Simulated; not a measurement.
## A convergence test on PbS (Galena): k mesh of the hybrid

How far can the k mesh of the hybrid be lowered for the gap of PbS (Galena)?

Method: DFT, HSE06, plane waves, PAW; PAW set soft_1, in the unnamed code.

The database entry behind the starting cell differs from later determinations by our own check (about 0.1 % short), so it need not match the best structure at ambient conditions.

### Step 1. Starting point

The structure is cubic, space group Fm-3m (No. 225). Conventional cell: a = 5.931 Å, b = 5.931 Å, c = 5.931 Å, α = 90.00°, β = 90.00°, γ = 90.00°. Pb has 6 S at 2.97 Å nearest. Nearest to S lie 6 Pb at 2.97 Å. Farther neighbours and most contacts between anions are not listed.

The cell and positions come from the Crystallography Open Database and are kept as given unless a step says otherwise. Spin-orbit coupling is left out unless a step names it.

### Step 2. k mesh of the hybrid: 2×2×2

input.yaml

```yaml
crystal:
  lattice:
    - [0.0, 2.96575, 2.96575]
    - [2.96575, 0.0, 2.96575]
    - [2.96575, 2.96575, 0.0]
  atoms:
    - { symbol: Pb, position: [0.0, 0.0, 0.0] }
    - { symbol: S, position: [0.5, 0.5, 0.5] }
kpoints:
  mp_grid: { grid: [2, 2, 2] }
  band_path:
    path:
      - [0.0, 0.0, 0.0]
      - [0.5, 0.0, 0.5]
      - [0.625, 0.25, 0.625]
      - [0.375, 0.375, 0.75]
      - [0.5, 0.5, 0.5]
      - [0.5, 0.25, 0.75]
    npoints: 1
hamiltonian:
  xc: hse06
  pseudopotentials: { kind: paw, paw: { folder: soft_1 } }
scf:
  occupations: { method: fixed }
  n_extra_bands: 4
output:
  eigenvalues: true
```

The run is started by

```console
> dft run input.yaml --threads 24 --pin off --max-ram 82944MiB --backend cuda --events-out ev --progress --plain --runs-dir out --devices 1 --max-vram 78GiB
```

Numbers of over 12 decimals in the logs are rounded to 6 here.

What it wrote:

```text
scf.n_extra_bands = 4 over 10 filled bands (N_el = 20.0): the run solves 14 bands
exact exchange: scf.exx.singularity resolves to wigner_seitz, which cuts the screened interaction at the faces of the exchange supercell's Wigner-Seitz cell, so that each pair interacts once, at the shortest of its separations (the periodic images that this leaves out come, for a point-like exchange hole, to about 0.071 eV on a filled level). The cut falls within the interaction's reach, and what an exchange supercel [...]
GPUs: using 1 of 1 available (devices: 1).
Engine: dft, aarch64-unknown-linux-gnu
Pseudopotentials: kind: paw
Pseudopotential: Pb, paw, valence charge 14, recommended cutoff 420 eV (normal), soft_1/Pb.paw
Pseudopotential: S, paw, valence charge 6, recommended cutoff 420 eV (normal), soft_1/S.paw
Functional definition: HSE06
  parameter a = 0.25
  parameter omega = 0.11/bohr
  exchange = pbe_x - a*pbe_x_sr(omega) + a*exact_x_sr(omega)
  correlation = pbe_c
davidson cushion auto → on  (no smearing: the cushion is to keep the highest requested band from converging to the state above it; pin scf.eigensolver.cushion to override)
[...]
Crystal: 2 atoms, lattice volume = 52.172 Å³
Basis set: ecut = 420 eV, 965 PW (Γ)
Bands: 14, of which v1, the nominal top of the filled ones, is band 10 counted from 1 (9 counted from 0)
Symmetry: 48 space group operations
Space group: Fm-3m (ITA 225), of the structure as read, at distance tolerance 3.7e-5 Å
k-points: 3 of 8
Non-local potential: Pb, projectors of the file, l = 0: 2, l = 1: 2, l = 2: 2, l = 3: 1
Non-local potential: S, projectors of the file, l = 0: 2, l = 1: 2, l = 2: 1
PAW form: soft (Blöchl's): semilocal exchange-correlation on the pseudo side does not see the compensation charge
PAW frozen core: Pb, regenerated for the run's functional, and the local potential with it (the file was generated under x = pbe(κ = 0.804, μ = 0.219515), c = pbe(β = 0.066725))
PAW frozen core: S, regenerated for the run's functional, and the local potential with it (the file was generated under x = pbe(κ = 0.804, μ = 0.219515), c = pbe(β = 0.066725))
PAW one-centre angular grid: Pb, 590 points (default); XC on 64 Gauss nodes
PAW one-centre angular grid: S, 110 points (default); XC on 64 Gauss nodes
Initial density: superposition of atomic densities (chi_scale 0.1, normalization cell, long waves kept (reshape's long-wave potential 0.00 eV rms))
Initial wavefunctions: pseudopotential atomic-orbital guess
[...]
Functional: x = pbe(κ = 0.804, μ = 0.219515), c = pbe(β = 0.066725), warm-up for x = pbe(κ = 0.804, μ = 0.219515) + 0.25 (exact − pbe) at short range (hse, ω = 0.207870 Å⁻¹), c = pbe(β = 0.066725); HSE06 as pw.x's `hse` composes it (authors' and Libxc's form: `xc: wpbeh`)
SCF iter   1: F=—  HF=-12811.229477 eV  |F-HF|=—  |Δ(HF+E_count)|=         —  Δρ=4.49e-2  dr2=2.30e0  ethr=1.00e-1  ⟨swp⟩=4.7  Hψ=125  notcnv=0
preconditioner: auto → none  [insulator: Δε(μ)=0.742 eV  Ē_g=16.333 eV  n_scr=14 (ndim 8)  ℏωp=23.0 eV  f_vac=0.000]
SCF iter   2: F=—  HF=-12810.692571 eV  |F-HF|=—  |Δ(HF+E_count)|=   5.37e-1  Δρ=3.55e-2  dr2=1.11e0  ethr=1.15e-2  ⟨swp⟩=5.3  Hψ=119  notcnv=0  defer=2
[...]
SCF iter  10: F=-12810.598303 eV  HF=-12810.598303 eV  |F-HF|=1.26e-7  |Δ(HF+E_count)|=   2.65e-6  Δρ=1.73e-5  dr2=2.11e-7  ethr=1.23e-7  ⟨swp⟩=3.0  Hψ=109  notcnv=0
SCF 1 stopped early in 10 iterations: F = -12810.598303 eV  dr2 = 2.11e-7
  greatest PAW one-centre occupation: 0.983 electrons in one spin orbital (limit 2), on the Pb atom at site 0 (counted from 0), in its partial waves of l = 2
[...]
Exchange kernel: α = 0.2500, screened, ω = 0.2079 Å⁻¹, Wigner–Seitz truncation, v(0) = 747.4168 eV·Å³, q-mesh 2×2×2, nearest image of the exchange supercell L = 8.39 Å, pair-density grid 18×18×18, without the augmentation charges, whose exchange is taken in its separable form by FFT convolution over the k-point mesh (sized by the pseudopotential files, 24×24×24 at the most), smooth part of the exact exchange by density-matrix convolution in up to 189.8 MiB of GPU memory as planned if the GPU has room (build and FFT work areas not counted)
Frozen-core exchange: fock
SCF iter   1: F=—  HF=-12814.656186 eV  |F-HF|=—  |Δ(HF+E_count)|=         —  Δρ=5.47e-3  dr2=1.18e-2  ethr=1.05e-8  ⟨swp⟩=9.7  Hψ=320  notcnv=0
preconditioner: auto → none  [insulator: Δε(μ)=0.814 eV  Ē_g=17.426 eV  n_scr=14 (ndim 8)  ℏωp=23.0 eV  f_vac=0.009]
SCF iter   2: F=—  HF=-12814.652348 eV  |F-HF|=—  |Δ(HF+E_count)|=   3.84e-3  Δρ=3.34e-3  dr2=9.70e-3  ethr=1.05e-8  ⟨swp⟩=7.3  Hψ=233  notcnv=0
[...]
SCF iter   5: F=-12814.655097 eV  HF=-12814.655098 eV  |F-HF|=1.31e-7  |Δ(HF+E_count)|=   4.60e-5  Δρ=3.39e-5  dr2=3.84e-6  ethr=1.05e-8  ⟨swp⟩=4.3  Hψ=169  notcnv=0
SCF 2 stopped early in 5 iterations: F = -12814.655097 eV  dr2 = 3.84e-6
hybrid outer 1: dexx = +3.871e-3 eV, tail = 1.69e-5 eV
[...]
Exchange kernel: α = 0.2500, screened, ω = 0.2079 Å⁻¹, Wigner–Seitz truncation, v(0) = 747.4168 eV·Å³, q-mesh 2×2×2, nearest image of the exchange supercell L = 8.39 Å, pair-density grid 18×18×18, without the augmentation charges, whose exchange is taken in its separable form by FFT convolution over the k-point mesh (sized by the pseudopotential files, 24×24×24 at the most), smooth part of the exact exchange by density-matrix convolution in up to 189.8 MiB of GPU memory as planned if the GPU has room (build and FFT work areas not counted)
Frozen-core exchange: fock
SCF iter   1: F=—  HF=-12814.655038 eV  |F-HF|=—  |Δ(HF+E_count)|=         —  Δρ=7.60e-5  dr2=4.50e-6  ethr=4.22e-7  ⟨swp⟩=2.7  Hψ=103  notcnv=0
[...]
SCF iter   2: F=—  HF=-12814.655038 eV  |F-HF|=—  |Δ(HF+E_count)|=   3.53e-7  Δρ=7.97e-5  dr2=4.91e-6  ethr=2.22e-8  ⟨swp⟩=4.0  Hψ=119  notcnv=0
iter 3 solved again at ethr=9.46e-10 eV; its pass at ethr=2.22e-8 eV (dr2=1.89e-7 eV) is discarded
SCF iter   3: F=—  HF=-12814.655037 eV  |F-HF|=—  |Δ(HF+E_count)|=   1.04e-6  Δρ=1.75e-5  dr2=2.48e-7  ethr=9.46e-10  ⟨swp⟩=3.7  Hψ=216  notcnv=0
SCF iter   4: F=-12814.655037 eV  HF=-12814.655037 eV  |F-HF|=9.46e-11  |Δ(HF+E_count)|=   3.80e-8  Δρ=1.13e-6  dr2=3.57e-8  ethr=9.28e-10  ⟨swp⟩=3.3  Hψ=112  notcnv=0
SCF 3 converged in 4 iterations: F = -12814.655037 eV  dr2 = 3.57e-8
hybrid outer 2: dexx = +3.346e-7 eV, tail = 7.33e-8 eV, Δε = 2.34e-3 eV (about 1.98e-4 eV left of the loop's levels)
[...]
NSCF: frozen V_eff on 6 k-points
hybrid SCF converged: 2 outer / 9 inner (+10 warm-up), last move |dexx| = 3.35e-7 eV, tail = 7.33e-8 eV
Stability not checked: this state was not tested for a lower state beside it, because the functional holds exact exchange (a hybrid, or Hartree-Fock), whose exchange loop this test does not read (fock_operator; see scf.lower_state_search)
Free energy (F): -12814.655037 eV
Frozen-core exchange: fock
Harris-Foulkes:  -12814.655037 eV  (|F-HF|=9.46e-11)
Internal energy: -12814.655037 eV  (E = F + TS)
E sigma→0 (E₀):  -12814.655037 eV
Fermi energy:    8.481387 eV
--- Per-component energies (eV) ---
  E_band       = -80.115445
  E_kinetic    = 400.324853
  E_local      = -1190.788785  (includes V_loc(G=0)·N_el)
  E_nonlocal   = 339.105547
  E_hartree    = 449.313951
  E_xc         = -238.149043
  E_vxc        = -179.436008  (∫ρ·V_xc dr)
  E_exx        = -42.896111  (= α·E_x^exact, valence–valence)
  E_paw        = -11018.446452  (= ΣΔE_a)
  E_vpaw       = -262.155702  (= ΣTr[D̂ρ^β])
  E_aug_tail   = -0.000006  (compensation charges beyond the density's cutoff)
  E_ewald      = -1513.356403
  E_core_change = 0.237411  (= ΣΔE_core)
  E_smearing   = -0.000000  (= −TS)
  E_closure    = 0.000000  (closes the sum)
  Σ components = -12814.655037   (vs F -12814.655037, Δ=0.00e0)
--- Band table (eV) ---
  k-point 0: bands = [... 6 lower, 2.0080, 6.0773, 6.0773, 6.0773, 14.3567, 14.3567, 14.3567, 15.8572]
  k-point 1: bands = [... 6 lower, -1.3649, 6.5162, 6.5162, 8.4814, 9.2960, 10.8562, 10.8562, 17.9533]
  k-point 2: bands = [... 6 lower, 0.5396, 2.7396, 4.6612, 4.6612, 12.8139, 15.0068, 15.0068, 15.0510]
```

Wall time 2.8 s (1 × NVIDIA GB200 (shared by 2 runs) with 24 threads of Arm Neoverse V2, shared host); peak memory 1.1 GiB; 6.6 s of CPU time.

The column dr2 measures how far the density is from self-consistency, as an energy; F and HF (Harris–Foulkes) agree once it is small.

Numbers from this step:

| Quantity | Value |
| --- | --- |
| gap | 0.8146 eV |
| valence top at | L |
| conduction bottom at | L |
| least direct gap | 0.8146 eV |
| exact-exchange fraction | 0.25 |

The gap is direct, at (0.500, 0.500, 0.500).

### Step 3. k mesh of the hybrid: 4×4×4

input.yaml, as its differences from that of step 2:

```diff
@@ -9,3 +9,3 @@
 kpoints:
-  mp_grid: { grid: [2, 2, 2] }
+  mp_grid: { grid: [4, 4, 4] }
   band_path:
```

What it wrote:

```text
[...]
GPUs: using 1 of 1 available (devices: 1).
[...]
device memory: the entry about to start is reckoned to put 2.0 GiB on a device that reports 180.2 GiB free (of which the cap on the GPU budget leaves the run 78.0 GiB)
GPU FFT provider: cuFFT
GPU libraries: cuBLAS 13.8.1, cuFFT 12.4.0, cuSOLVER 12.3.2
GPU matrix products: emulated (plane waves: as basis.precision tells), large ones in fixed point in workspaces of 1.00 GiB
[...]
Internal energy: -12815.949693 eV  (E = F + TS)
E sigma→0 (E₀):  -12815.949693 eV
Fermi energy:    8.284793 eV
[...]
--- Band table (eV; the first three rows and the last of 8) ---
  k-point 0: bands = [... 6 lower, 1.8737, 5.7362, 5.7362, 5.7362, 14.3262, 14.3262, 14.3262, 15.6986]
  k-point 1: bands = [... 6 lower, 0.1678, 5.9079, 5.9079, 7.0024, 11.1846, 12.1170, 12.1170, 15.8350]
  k-point 2: bands = [... 6 lower, -1.3925, 6.1428, 6.1428, 8.2848, 9.0879, 10.7665, 10.7665, 17.7459]
  k-point 7: bands = [... 6 lower, -0.3146, 3.2739, 3.2739, 7.0604, 11.0405, 13.6873, 13.6873, 17.3118]
[key lines of the parts left out:]
Free energy (F): -12815.949693 eV
```

Wall time 4 s (1 × NVIDIA GB200 (shared by 2 runs) with 24 threads); peak memory 1.2 GiB; 8.8 s of CPU time.

This step gave:

```
gap                  : 0.8031 eV
valence top at       : L
conduction bottom at : L
least direct gap     : 0.8031 eV
```

The gap is 0.803 eV, −0.012 eV from the run before at this level.

### Step 4. k mesh of the hybrid: 6×6×6

input.yaml, as its differences from that of step 3:

```diff
@@ -9,3 +9,3 @@
 kpoints:
-  mp_grid: { grid: [4, 4, 4] }
+  mp_grid: { grid: [6, 6, 6] }
   band_path:
```

What it wrote:

```text
[...]
GPUs: using 1 of 1 available (devices: 1).
[...]
GPU FFT provider: cuFFT
GPU libraries: cuBLAS 13.8.1, cuFFT 12.4.0, cuSOLVER 12.3.2
[...]
Crystal: 2 atoms, lattice volume = 52.172 Å³
Basis set: ecut = 420 eV, 965 PW (Γ)
Bands: 14, of which v1, the nominal top of the filled ones, is band 10 counted from 1 (9 counted from 0)
[... 1 set-up line as in the run before ...]
[...]
k-points: 16 of 216
[...]
E sigma→0 (E₀):  -12815.964087 eV
Fermi energy:    8.291829 eV
[...]
--- Band table (eV; the first three rows and the last of 16) ---
  k-point 0: bands = [... 6 lower, 1.8695, 5.7325, 5.7325, 5.7325, 14.3280, 14.3280, 14.3280, 15.6984]
  k-point 1: bands = [... 6 lower, 0.9552, 5.8129, 5.8129, 6.4391, 12.3403, 12.9893, 12.9893, 15.6430]
  k-point 2: bands = [... 6 lower, -0.5938, 6.0141, 6.0141, 7.5273, 10.2235, 11.4010, 11.4010, 16.3778]
  k-point 15: bands = [... 6 lower, -0.1347, 2.8293, 3.7720, 6.2209, 12.0769, 13.1821, 14.2055, 16.0189]
[key lines of the parts left out:]
Free energy (F): -12815.964087 eV
```

Run time: 4.5 s. Hardware: 1 × NVIDIA GB200 (shared by 2 runs) with 24 threads; peak memory 1.3 GiB.

This step gave:

```
gap                  : 0.7948 eV
valence top at       : L
conduction bottom at : L
least direct gap     : 0.7948 eV
```

The gap is 0.795 eV, −0.008 eV from the run before at this level.

### Step 5. The series

Differences are against the last row; a negative gap means that bands overlap, and a run with a band path holds that path's time. Times are wall times on 1 × NVIDIA GB200 (shared by 2 runs) with 24 threads of Arm Neoverse V2, shared host, good to a factor of about two.

| k mesh of the hybrid | gap (eV) | direct gap (eV) | gap error (eV) | energy error (meV/atom) | irreducible k | time |
| --- | --- | --- | --- | --- | --- | --- |
| 2×2×2 | 0.815 | 0.815 | +0.020 | +654.5 | 3 | 2.8 s |
| 4×4×4 | 0.803 | 0.803 | +0.008 | +7.2 | 8 | 4 s |
| 6×6×6 | 0.795 | 0.795 | +0.000 | +0.0 | 16 | 4.5 s |

### Step 6. What came out

```yaml
2x2x2: 0.815 eV
4x4x4: 0.803 eV
6x6x6: 0.795 eV
```

The gap holds to 0.02 eV from 2×2×2 on, the cheapest setting tried. At 2×2×2 the gap is off by +0.020 eV and the energy by +655 meV/atom. The gap is read over the mesh and added points near the edges, so meshes differ mainly through the density and, for a hybrid, the exchange operator.

[Paths, hosts, dates, memory and timing lines, banners, echoed tables and standing remarks are left out of the program output.]

[Logs are printed without paths, hosts, clocks, repeated set-up lines and the standing remarks that a program may print on its own settings, such as how far it seeks lower states.]

[Runs of the session that timed out or met a known fault of the program may be left out.]

[Cells called generated may have been cut or substituted from an entry of the Crystallography Open Database or the Materials Project.]

[Hosts, paths, dates, database ids (printed as entryN), source tags and the programs' standing remarks are cut or masked in the printed files.]
